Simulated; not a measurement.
# LiCuO2: parallel and opposed starts, part 2 of 2

Aim: find out whether LiCuO2 carries moments, and which collinear order costs least.

Plane-wave spin-polarised DFT; first run at PBEsol with U = 6 eV on Cu d; each input names its own settings.

So far, largest site moment (μB): step 2 (run 1 (ferro +)) 0.828.

### 3. Start 2: antiferro q=(0,1/2,0) +−

Level of this step: PBEsol with U = 6 eV on Cu d; plane-wave spin-polarised DFT, collinear, default PAW files, self-consistent single point.

Wavevectors q are in fractions of the reciprocal vectors of the first cell as typed.

Now an order with opposed moments, at the same cutoff and smearing.

To compare like with like, the orbital state of the lowest run so far is carried over.

The cell is doubled to 8 atoms to hold this order.

The input, input.yaml:

```yaml
crystal:
  lattice:
    - [2.9684615651, 0.0, 0.0]
    - [-2.9684615652, 5.141526251, 0.0]
    - [0.0, 0.0, 5.09045]
  atoms:
    - { symbol: Li, position: [0.0, 0.0, 0.596475] }
    - { symbol: Li, position: [0.0, 0.5, 0.596475] }
    - { symbol: Cu, position: [0.33333333, 0.333333335, 0.027457], spin: 1.0 }
    - { symbol: Cu, position: [0.33333333, 0.833333335, 0.027457], spin: -1.0 }
    - { symbol: O, position: [0.66666667, 0.166666665, 0.799763] }
    - { symbol: O, position: [0.66666667, 0.666666665, 0.799763] }
    - { symbol: O, position: [0.0, 0.0, 0.225305] }
    - { symbol: O, position: [0.0, 0.5, 0.225305] }
magnetization:
  spin_polarized: true
kpoints:
  mp_grid: { grid: [10, 5, 6] }
hamiltonian:
  xc: pbesol
  hubbard:
    occupation_matrices:
      a1_more:
        matrix:
          - [0.998, 0.0, 0.0, 0.0, 0.0]
          - [0.0, 0.9958, 0.0, 0.0, 0.0016]
          - [0.0, 0.0, 0.9958, 0.0016, 0.0]
          - [0.0, 0.0, 0.0016, 0.9969, 0.0]
          - [0.0, 0.0016, 0.0, 0.0, 0.9969]
      a1_less:
        matrix:
          - [0.995, 0.0, 0.0, 0.0, 0.0]
          - [0.0, 0.7656, 0.0, 0.0, 0.1767]
          - [0.0, 0.0, 0.7656, 0.1767, 0.0]
          - [0.0, 0.0, 0.1767, 0.8598, 0.0]
          - [0.0, 0.1767, 0.0, 0.0, 0.8598]
    sites:
      - { site: 2, l: d, u_eff: 6.0, starting_ns: [{ spin: up, occupation_matrix: a1_more }, { spin: down, occupation_matrix: a1_less }] }
      - { site: 3, l: d, u_eff: 6.0, starting_ns: [{ spin: up, occupation_matrix: a1_less }, { spin: down, occupation_matrix: a1_more }] }
scf:
  occupations: { method: fermi_dirac, width: 0.1 }
  lower_state_search: "off"
checkpoint:
  write: ground.run
  compress: false
  write_wavefunctions: false
  write_every: 100000
```

Run with:

```console
$ dft run input.yaml --threads 2 --pin off --max-ram 5120MiB --backend cpu --events-out ev --progress --plain --runs-dir out
```

Numbers of over 12 decimals in the logs are rounded to 6 here.

Log:

```text
[...]
Crystal: 8 atoms, lattice volume = 77.693 Å³
Basis set: ecut = 420 eV, 1509 PW (Γ)
Bands: 43, of which v1, the nominal top of the filled ones, is band 34 counted from 1 (33 counted from 0)
Symmetry: 2 space group operations
[...]
k-points: 96 of 300 (time reversal used)
[...]
Starting moments: Σ|m| = 2 μB on 2 of 8 sites
Starting magnetic order: antiferromagnet; a translation exchanges its spin sublattices: spin-degenerate at every k-point
[...]
SCF iter   1: F=—  HF=-15822.232523 eV  |F-HF|=—  |Δ(HF+E_count)|=         —  Δρ=9.25e-2 (↑9.25e-2 ↓9.25e-2)  dr2=1.67e1  dr2_m=2.07e0  M=0.000 μB ∫|m|=1.073 μB  β_m=0.30  ethr=3.10e-3  ⟨swp⟩=5.5  Hψ=14395  notcnv=0  defer=43
[...]
SCF iter  15: F=—  HF=-15821.548990 eV  |F-HF|=—  |Δ(HF+E_count)|=   2.50e-4  Δρ=1.56e-4 (↑1.56e-4 ↓1.56e-4)  dr2=1.50e-5  dr2_m=1.26e-5  M=0.000 μB ∫|m|=3.013 μB  β_m=0.30  ethr=2.89e-8  ⟨swp⟩=2.0  Hψ=7195  notcnv=0  defer=200
[...]
spin-set hold released at iteration 15 (site moments contracting): the magnetisation degrees of freedom join the quasi-Newton model from the next iteration; the mixer history was flushed
SCF iter  16: F=—  HF=-15821.549109 eV  |F-HF|=—  |Δ(HF+E_count)|=   1.19e-4  Δρ=1.68e-4 (↑1.68e-4 ↓1.68e-4)  dr2=3.69e-5  dr2_m=9.64e-6  M=0.000 μB ∫|m|=3.016 μB  β_m=0.65  ethr=2.20e-8  ⟨swp⟩=2.0  Hψ=7159  notcnv=0  defer=200
[...]
SCF iter  23: F=-15821.549295 eV  HF=-15821.549295 eV  |F-HF|=1.33e-8  |Δ(HF+E_count)|=   7.20e-8  Δρ=6.29e-6 (↑6.29e-6 ↓6.29e-6)  dr2=4.39e-8  dr2_m=1.00e-8  M=0.000 μB ∫|m|=3.023 μB  ethr=1.47e-10  ⟨swp⟩=2.3  Hψ=7810  notcnv=0
SCF 1 converged in 23 iterations: F = -15821.549295 eV  dr2 = 4.39e-8
[...]
SCF converged after 23 iterations
Magnetization: 0.0000 μB (34.0000 up, 34.0000 down)
Absolute magnetization: 3.0621 μB (∫|ρ↑−ρ↓|, with the PAW one-centre terms)
[...]
Per-site moments (μB) at R_I (Å): [(0.00768451, 0.779387), (-0.00768451, 0.779387), (0.823105, 0.819991), (-0.823105, 0.819991), (0.139745, 0.825837), (-0.139745, 0.825837), (-0.199073, 0.779387), (0.199073, 0.779387)]
Free energy (F): -15821.549295 eV
[...]
Internal energy: -15821.522402 eV  (E = F + TS)
E sigma→0 (E₀):  -15821.535848 eV
Entropy (-TS):   -0.026893 eV (-3.362 meV/atom)
Fermi energy:    7.061392 eV
[...]
--- Specified on-site occupations, and those of the state reported ---
  electrons in the specified blocks: 18.4584 specified, 18.4217 found
  site 2 (l=d) ↓: largest change of an orbital's occupation 0.0136; electrons 4.2458 specified, 4.2371 found; spectral distance 0.0142
  site 3 (l=d) ↑: largest change of an orbital's occupation 0.0136; electrons 4.2458 specified, 4.2371 found; spectral distance 0.0142
[...]
Occupation matrices written to <dir>
```

Elapsed: 33 s, on 2 threads of Arm Neoverse V1, shared host; peak memory 0.69 GiB; 66 s of CPU time.

Site moment by atom:

```
atom  site moment (μB)
 Li1             0.008
 Li2            -0.008
 Cu3             0.823
 Cu4            -0.823
  O5             0.140
  O6            -0.140
  O7            -0.199
  O8             0.199
```

The run ends antiferromagnetic, with moments up to 0.823 μB, 24.1 meV an atom above the first run in free energy.

### 4. Order 3, typed as antiferro q=(0,1/2,1/2) +−

The density is converged from the given moments; the state reached depends on that start.

To compare like with like, the orbital state of the lowest run so far is carried over.

This order needs a doubled cell of 8 atoms.

This run holds the same structure in another cell (c 5.090 → 5.893 Å, α 90.0 → 59.8°, β 90.0 → 104.6°).

input.yaml, the sections that differ from step 3:

```yaml
crystal:
  lattice:
    - [2.9684615651, 0.0, 0.0]
    - [-2.9684615652, 5.141526251, 0.0]
    - [-1.4842307826, 2.5707631255, 5.09045]
  atoms:
    - { symbol: Li, position: [0.0, 0.7017625, 0.596475] }
    - { symbol: Li, position: [0.0, 0.2017625, 0.596475] }
    - { symbol: Cu, position: [0.33333333, 0.319604835, 0.027457], spin: 1.0 }
    - { symbol: Cu, position: [0.33333333, 0.819604835, 0.027457], spin: -1.0 }
    - { symbol: O, position: [0.66666667, 0.766785165, 0.799763] }
    - { symbol: O, position: [0.66666667, 0.266785165, 0.799763] }
    - { symbol: O, position: [0.0, 0.8873475, 0.225305] }
    - { symbol: O, position: [0.0, 0.3873475, 0.225305] }
kpoints:
  mp_grid: { grid: [10, 10, 10] }
# magnetization, hamiltonian, scf, checkpoint: as in step 3
```

Log:

```text
[...]
Crystal: 8 atoms, lattice volume = 77.693 Å³
Basis set: ecut = 420 eV, 1505 PW (Γ)
Bands: 43, of which v1, the nominal top of the filled ones, is band 34 counted from 1 (33 counted from 0)
Symmetry: 2 space group operations
[...]
k-points: 282 of 1000 (time reversal used)
[...]
Starting moments: Σ|m| = 2 μB on 2 of 8 sites
[...]
Free energy (F): -15821.544760 eV
[...]
Internal energy: -15821.516465 eV  (E = F + TS)
E sigma→0 (E₀):  -15821.530613 eV
Entropy (-TS):   -0.028296 eV (-3.537 meV/atom)
Fermi energy:    7.052008 eV
[...]
--- Specified on-site occupations, and those of the state reported ---
  electrons in the specified blocks: 18.4584 specified, 18.4212 found
[...]
Occupation matrices written to <dir>
[key lines of the parts left out:]
SCF converged after 23 iterations
Magnetization: 0.0000 μB (34.0000 up, 34.0000 down)
```

Wall time 92 s (2 threads); peak memory 1.4 GiB.

Site moment by atom:

```
atom  site moment (μB)
 Li1            -0.010
 Li2             0.010
 Cu3             0.824
 Cu4            -0.824
  O5            -0.151
  O6             0.151
  O7            -0.201
  O8             0.201
```

The run ends antiferromagnetic, with moments up to 0.824 μB, 24.7 meV an atom above the first run in free energy.

### 5. Order 4, typed as antiferro q=(0,0,1/2) +−

The shells start from the occupation matrices of the lowest run so far, in the hope that the orders share one orbital state.

The cell is doubled to 8 atoms to hold this order.

This run holds the same structure in another cell (b 5.937 → 2.968 Å, c 5.893 → 10.181 Å, α 59.8 → 90.0°, β 104.6 → 90.0°).

input.yaml, the sections that differ from step 4:

```yaml
crystal:
  lattice:
    - [2.9684615651, 0.0, 0.0]
    - [-1.4842307826, 2.5707631255, 0.0]
    - [0.0, 0.0, 10.1809]
  atoms:
    - { symbol: Li, position: [0.0, 0.0, 0.2982375] }
    - { symbol: Li, position: [0.0, 0.0, 0.7982375] }
    - { symbol: Cu, position: [0.33333333, 0.66666667, 0.0137285], spin: 1.0 }
    - { symbol: Cu, position: [0.33333333, 0.66666667, 0.5137285], spin: -1.0 }
    - { symbol: O, position: [0.66666667, 0.33333333, 0.3998815] }
    - { symbol: O, position: [0.66666667, 0.33333333, 0.8998815] }
    - { symbol: O, position: [0.0, 0.0, 0.1126525] }
    - { symbol: O, position: [0.0, 0.0, 0.6126525] }
kpoints:
  mp_grid: { grid: [10, 10, 3] }
# magnetization, hamiltonian, scf, checkpoint: as in step 4
```

Log:

```text
[...]
Crystal: 8 atoms, lattice volume = 77.693 Å³
Basis set: ecut = 420 eV, 1511 PW (Γ)
Bands: 43, of which v1, the nominal top of the filled ones, is band 34 counted from 1 (33 counted from 0)
Symmetry: 6 space group operations
[...]
k-points: 36 of 300 (time reversal used)
[...]
Starting moments: Σ|m| = 2 μB on 2 of 8 sites
[...]
Free energy (F): -15821.751274 eV
[...]
Internal energy: -15821.739003 eV  (E = F + TS)
E sigma→0 (E₀):  -15821.745138 eV
Entropy (-TS):   -0.012271 eV (-1.534 meV/atom)
Fermi energy:    7.090841 eV
[...]
--- Specified on-site occupations, and those of the state reported ---
  electrons in the specified blocks: 18.4584 specified, 18.4593 found
[...]
Occupation matrices written to <dir>
[key lines of the parts left out:]
SCF converged after 23 iterations
Magnetization: 0.0000 μB (34.0000 up, 34.0000 down)
```

Run time: 14 s. Hardware: 2 threads; peak memory 0.48 GiB.

The run ends antiferromagnetic, with moments up to 0.827 μB, 1.10 meV an atom below the first run in free energy.

### 6. Order 5, typed as ferro +

An open shell under U can end in several orbital states, so this order is run again from the occupation matrices of the lowest run so far.

The input, input.yaml:

```yaml
crystal:
  lattice:
    - [2.9684615651, 0.0, 0.0]
    - [-1.4842307826, 2.5707631255, 0.0]
    - [0.0, 0.0, 5.09045]
  atoms:
    - { symbol: Li, position: [0.0, 0.0, 0.596475] }
    - { symbol: Cu, position: [0.33333333, 0.66666667, 0.027457], spin: 1.0 }
    - { symbol: O, position: [0.66666667, 0.33333333, 0.799763] }
    - { symbol: O, position: [0.0, 0.0, 0.225305] }
magnetization:
  spin_polarized: true
kpoints:
  mp_grid: { grid: [10, 10, 6] }
hamiltonian:
  xc: pbesol
  hubbard:
    occupation_matrices:
      a1_more:
        matrix:
          - [0.998, 0.0, 0.0, 0.0, 0.0]
          - [0.0, 0.9957, 0.0, 0.0, 0.0017]
          - [0.0, 0.0, 0.9957, 0.0017, 0.0]
          - [0.0, 0.0, 0.0017, 0.9968, 0.0]
          - [0.0, 0.0017, 0.0, 0.0, 0.9968]
      a1_less:
        matrix:
          - [0.995, 0.0, 0.0, 0.0, 0.0]
          - [0.0, 0.7659, 0.0, 0.0, 0.1767]
          - [0.0, 0.0, 0.7659, 0.1767, 0.0]
          - [0.0, 0.0, 0.1767, 0.8596, 0.0]
          - [0.0, 0.1767, 0.0, 0.0, 0.8596]
    sites:
      - { site: 1, l: d, u_eff: 6.0, starting_ns: [{ spin: up, occupation_matrix: a1_more }, { spin: down, occupation_matrix: a1_less }] }
scf:
  occupations: { method: fermi_dirac, width: 0.1 }
  lower_state_search: "off"
checkpoint:
  write: ground.run
  compress: false
  write_wavefunctions: false
  write_every: 100000
```

Log:

```text
[...]
Crystal: 4 atoms, lattice volume = 38.846 Å³
Basis set: ecut = 420 eV, 749 PW (Γ)
Bands: 22, of which v1, the nominal top of the filled ones, is band 17 counted from 1 (16 counted from 0)
Symmetry: 6 space group operations
[...]
k-points: 72 of 600 (time reversal used)
[...]
Starting moments: Σ|m| = 1 μB on 1 of 4 sites
[...]
Free energy (F): -7910.871219 eV
[...]
Internal energy: -7910.863304 eV  (E = F + TS)
E sigma→0 (E₀):  -7910.867261 eV
Entropy (-TS):   -0.007915 eV (-1.979 meV/atom)
Fermi energy:    7.050212 eV
[...]
--- Specified on-site occupations, and those of the state reported ---
  electrons in the specified blocks: 9.2290 specified, 9.2298 found
[...]
Occupation matrices written to <dir>
[key lines of the parts left out:]
SCF converged after 22 iterations
Magnetization: 1.9840 μB (17.9920 up, 16.0080 down)
```

The job ended after 13 s (2 threads; peak memory 0.45 GiB; 24 s of CPU time).

The run ends ferromagnetic, with moments up to 0.828 μB.

It ends on the same state as the earlier run of this order.

### 7. Order 6, typed as antiferro q=(0,1/2,0) +−

An open shell under U can end in several orbital states, so this order is run again from the occupation matrices of the lowest run so far.

The input, input.yaml:

```yaml
crystal:
  lattice:
    - [2.9684615651, 0.0, 0.0]
    - [-2.9684615652, 5.141526251, 0.0]
    - [0.0, 0.0, 5.09045]
  atoms:
    - { symbol: Li, position: [0.0, 0.0, 0.596475] }
    - { symbol: Li, position: [0.0, 0.5, 0.596475] }
    - { symbol: Cu, position: [0.33333333, 0.333333335, 0.027457], spin: 1.0 }
    - { symbol: Cu, position: [0.33333333, 0.833333335, 0.027457], spin: -1.0 }
    - { symbol: O, position: [0.66666667, 0.166666665, 0.799763] }
    - { symbol: O, position: [0.66666667, 0.666666665, 0.799763] }
    - { symbol: O, position: [0.0, 0.0, 0.225305] }
    - { symbol: O, position: [0.0, 0.5, 0.225305] }
magnetization:
  spin_polarized: true
kpoints:
  mp_grid: { grid: [10, 5, 6] }
hamiltonian:
  xc: pbesol
  hubbard:
    occupation_matrices:
      a1_more:
        matrix:
          - [0.998, 0.0, 0.0, 0.0, 0.0]
          - [0.0, 0.9957, 0.0, 0.0, 0.0017]
          - [0.0, 0.0, 0.9957, 0.0017, 0.0]
          - [0.0, 0.0, 0.0017, 0.9968, 0.0]
          - [0.0, 0.0017, 0.0, 0.0, 0.9968]
      a1_less:
        matrix:
          - [0.995, 0.0, 0.0, 0.0, 0.0]
          - [0.0, 0.7659, 0.0, 0.0, 0.1767]
          - [0.0, 0.0, 0.7659, 0.1767, 0.0]
          - [0.0, 0.0, 0.1767, 0.8596, 0.0]
          - [0.0, 0.1767, 0.0, 0.0, 0.8596]
    sites:
      - { site: 2, l: d, u_eff: 6.0, starting_ns: [{ spin: up, occupation_matrix: a1_more }, { spin: down, occupation_matrix: a1_less }] }
      - { site: 3, l: d, u_eff: 6.0, starting_ns: [{ spin: up, occupation_matrix: a1_less }, { spin: down, occupation_matrix: a1_more }] }
scf:
  occupations: { method: fermi_dirac, width: 0.1 }
  lower_state_search: "off"
checkpoint:
  write: ground.run
  compress: false
  write_wavefunctions: false
  write_every: 100000
```

Log:

```text
[...]
Crystal: 8 atoms, lattice volume = 77.693 Å³
Basis set: ecut = 420 eV, 1509 PW (Γ)
Bands: 43, of which v1, the nominal top of the filled ones, is band 34 counted from 1 (33 counted from 0)
Symmetry: 2 space group operations
[...]
k-points: 96 of 300 (time reversal used)
[...]
Starting moments: Σ|m| = 2 μB on 2 of 8 sites
[...]
Free energy (F): -15821.549295 eV
[...]
Internal energy: -15821.522404 eV  (E = F + TS)
E sigma→0 (E₀):  -15821.535849 eV
Entropy (-TS):   -0.026891 eV (-3.361 meV/atom)
Fermi energy:    7.061428 eV
[...]
--- Specified on-site occupations, and those of the state reported ---
  electrons in the specified blocks: 18.4580 specified, 18.4217 found
[...]
Occupation matrices written to <dir>
[key lines of the parts left out:]
SCF converged after 24 iterations
Magnetization: 0.0000 μB (34.0000 up, 34.0000 down)
```

It took 38 s on 2 threads; peak memory 0.69 GiB.

The run ends antiferromagnetic, with moments up to 0.823 μB, 24.1 meV an atom above the first run in free energy.

It ends on the same state as the earlier run of this order.

### 8. Start 7: antiferro q=(0,1/2,1/2) +−

An open shell under U can end in several orbital states, so this order is run again from the occupation matrices of the lowest run so far.

input.yaml, the sections that differ from step 7:

```yaml
crystal:
  lattice:
    - [2.9684615651, 0.0, 0.0]
    - [-2.9684615652, 5.141526251, 0.0]
    - [-1.4842307826, 2.5707631255, 5.09045]
  atoms:
    - { symbol: Li, position: [0.0, 0.7017625, 0.596475] }
    - { symbol: Li, position: [0.0, 0.2017625, 0.596475] }
    - { symbol: Cu, position: [0.33333333, 0.319604835, 0.027457], spin: 1.0 }
    - { symbol: Cu, position: [0.33333333, 0.819604835, 0.027457], spin: -1.0 }
    - { symbol: O, position: [0.66666667, 0.766785165, 0.799763] }
    - { symbol: O, position: [0.66666667, 0.266785165, 0.799763] }
    - { symbol: O, position: [0.0, 0.8873475, 0.225305] }
    - { symbol: O, position: [0.0, 0.3873475, 0.225305] }
kpoints:
  mp_grid: { grid: [10, 10, 10] }
# magnetization, hamiltonian, scf, checkpoint: as in step 7
```

Log:

```text
[...]
Crystal: 8 atoms, lattice volume = 77.693 Å³
Basis set: ecut = 420 eV, 1505 PW (Γ)
Bands: 43, of which v1, the nominal top of the filled ones, is band 34 counted from 1 (33 counted from 0)
Symmetry: 2 space group operations
[...]
k-points: 282 of 1000 (time reversal used)
[...]
Starting moments: Σ|m| = 2 μB on 2 of 8 sites
[...]
Free energy (F): -15821.544760 eV
[...]
Internal energy: -15821.516465 eV  (E = F + TS)
E sigma→0 (E₀):  -15821.530613 eV
Entropy (-TS):   -0.028296 eV (-3.537 meV/atom)
Fermi energy:    7.052009 eV
[...]
--- Specified on-site occupations, and those of the state reported ---
  electrons in the specified blocks: 18.4580 specified, 18.4212 found
[...]
Occupation matrices written to <dir>
[key lines of the parts left out:]
SCF converged after 23 iterations
Magnetization: 0.0000 μB (34.0000 up, 34.0000 down)
```

Elapsed: 92 s, on 2 threads; peak memory 1.4 GiB; 3 min of CPU time.

The run ends antiferromagnetic, with moments up to 0.824 μB, 24.7 meV an atom above the first run in free energy.

It ends on the same state as the earlier run of this order.

### 9. Ranking

Lowest of the starts tried; no proof of the ground state. Ranking, by row:

| typed order | final state | order kept | energy over the lowest (meV an atom) | energy (meV a magnetic atom) | largest moment (μB) | net moment (μB a cell) | atoms |
| --- | --- | --- | --- | --- | --- | --- | --- |
| antiferro q=(0,0,1/2) +- | antiferromagnetic | yes | 0 | 0 | 0.827 | 0 | 8 |
| ferro + | ferromagnetic | yes | 1.104 | 4.418 | 0.828 | 1.984 | 4 |
| antiferro q=(0,1/2,0) +- | antiferromagnetic | yes | 25.25 | 101 | 0.823 | 0 | 8 |
| antiferro q=(0,1/2,1/2) +- | antiferromagnetic | yes | 25.81 | 103.3 | 0.824 | 0 | 8 |

### 10. Against a Heisenberg model

Couplings from a run on the lowest state (constrained moments), the nearest shells, then any above a tenth of the largest J:

```
 pair  distance (Å)  mean J (meV)  range within the shell (meV)
Cu–Cu          2.97          11.7                             0
Cu–Cu          5.09        0.0798                             0
Cu–Cu          5.14         0.149                             0
Cu–Cu          5.89       -0.0356                             0
Cu–Cu          5.94         -2.10                             0
Cu–Cu          7.24        -0.140                          0.27
Cu–Cu          7.82       0.00189                             0
Cu–Cu          7.85       -0.0603                             0
```

With E = −Σ J e·e over ordered pairs, summed pair by pair out to 11.79 Å, the orders cost (meV a magnetic atom):

| typed order | self-consistent | from the couplings |
| --- | --- | --- |
| antiferro q=(0,0,1/2) +- | 0.0 | 0.0 |
| ferro + | 4.4 | 4.4 |
| antiferro q=(0,1/2,0) +- | 101.0 | 93.9 |
| antiferro q=(0,1/2,1/2) +- | 103.3 | 95.8 |

### 11. Summary of results

| Quantity | Value |
| --- | --- |
| lowest state found | antiferromagnetic (typed antiferro q=(0,0,1/2) +−) |
| largest site moment in that state | 0.827 μB |
| net moment a cell in that state | 0 μB |
| next state | ferromagnetic, 4.42 meV a magnetic atom higher |

**Reading.** Of the runs that finished, the antiferromagnetic state from the start «antiferro q=(0,0,1/2) +−» lies lowest, with moments up to 0.827 μB, 4.4 meV a magnetic atom below the next, a ferromagnetic state. The moments on Cu change by no more than 1 % between the orders, so they keep their size. The couplings rank the orders as the self-consistent runs do; the largest miss is 7.47 meV, on an order at 103 meV. These are free energies at a smearing of 0.1 eV; extrapolated to zero width the step to the next state is 5.31 meV a magnetic atom.

**Limits.** The k meshes of the cells are not all equivalent, which blurs small differences. Only 4 distinct collinear end states were compared; further patterns, canted and longer-period orders are not in the ranking. The cell is a computed entry of a database, at its computed volume; whether it is the phase that this substance takes at low temperature was not checked, so the results belong to this structure alone. The program's own search for lower states was off in the run that this rests on.

[Logs and program files are shortened in this print: banners, set-up blocks, solver, clock and traceback lines can be left out without a mark of their own.]

[Logs are printed without paths, hosts, clocks, repeated set-up lines and the standing remarks that a program may print on its own settings, such as how far it seeks lower states.]

[Hosts, paths, dates, database ids (printed as entryN), source tags and the programs' standing remarks are cut or masked in the printed files.]

[Where a cell is said to come from a database of computed structures, the database is the Materials Project.]
